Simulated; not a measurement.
## TiO2 (Anatase, I4_1/amd): ε∞ along the axis against strain, fitted and tested on a withheld row

System: TiO2 (Anatase, I4_1/amd), 4 O and 2 Ti in the cell. From the study “TiO2 (Anatase, I4_1/amd) under uniaxial strain along c”.

Method: DFT LDA, scalar-relativistic, plane waves, PAW; PAW set soft_1. Settings shared by all rows: cutoff 420 eV. The PAW files were made for PBE; the program adapts parts of them to the functional of the run, but their partial waves stay those of PBE, an approximation that was not tested in this session. Only the zone centre was solved, so an instability at another wavevector cannot show here.

Stress is positive in compression; energies are extrapolated to zero smearing, and E0 is that at rest; the edges not held and the atoms are relaxed in each cell.

Results; the value marked ? is withheld:

| strain (%) | ε∞ along the axis |
| --- | --- |
| -4 | 6.3294 |
| -3 | 6.3138 |
| -2 | 6.2991 |
| -1 | 6.2850 |
| 0 | 6.2713 |
| 1 | 6.2572 |
| 2 | 6.2431 |
| 3 | ? |
| 4 | 6.2134 |

**Question.** What ε∞ along the axis should the row at strain = 3 % hold? Fit a suitable law to the other rows.

**Law.** No simple law fixes how ε∞ follows the strain; it is smooth while the state stays the same, so a cubic is fitted. In symbols, ε∞ = c0 + c1 x + c2 x² + c3 x³, x in %.

**Fit.** Least squares on 8 rows gives c0 = 6.27111, c1 = -0.013828, c2 = 1.5664e-5 and c3 = -4.1813e-5.

| strain (%) | computed | fit | computed − fit |
| --- | --- | --- | --- |
| -4 | 6.3294 | 6.32935 | 0.00005 |
| -3 | 6.3138 | 6.31386 | -0.00006 |
| -2 | 6.2991 | 6.29916 | -0.00006 |
| -1 | 6.2850 | 6.28500 | 0.00000 |
| 0 | 6.2713 | 6.27111 | 0.00019 |
| 1 | 6.2572 | 6.25726 | -0.00006 |
| 2 | 6.2431 | 6.24318 | -0.00008 |
| 4 | 6.2134 | 6.21337 | 0.00003 |

At zero strain ε∞ changes by -0.221 % for each percent of strain.

**Prediction.** At strain = 3 % the law predicts 6.22864. The computed value is 6.2286, within one unit of its last digit of the prediction. The row lies between fitted rows, so this is an interpolation. The miss is of the size of the rounding of the printed values.

Measured cost of this study's runs, whether or not they are used above (LDA, TiO2, 6 atoms, cutoff 420 eV), all on 8 threads of Arm Neoverse N1, shared host:

| run | k-mesh | runs | wall time |
| --- | --- | --- | --- |
| cell relaxation | 10×10×10 | 1 | 26 s |
| cell relaxation | 12×12×12 | 9 | 9.4 to 34 s each |
| DFPT phonons | 12×12×12 | 9 | 8.3 to 10 min each |

[Hosts, paths, dates, database ids (printed as entryN), source tags and the programs' standing remarks are cut or masked in the printed files.]
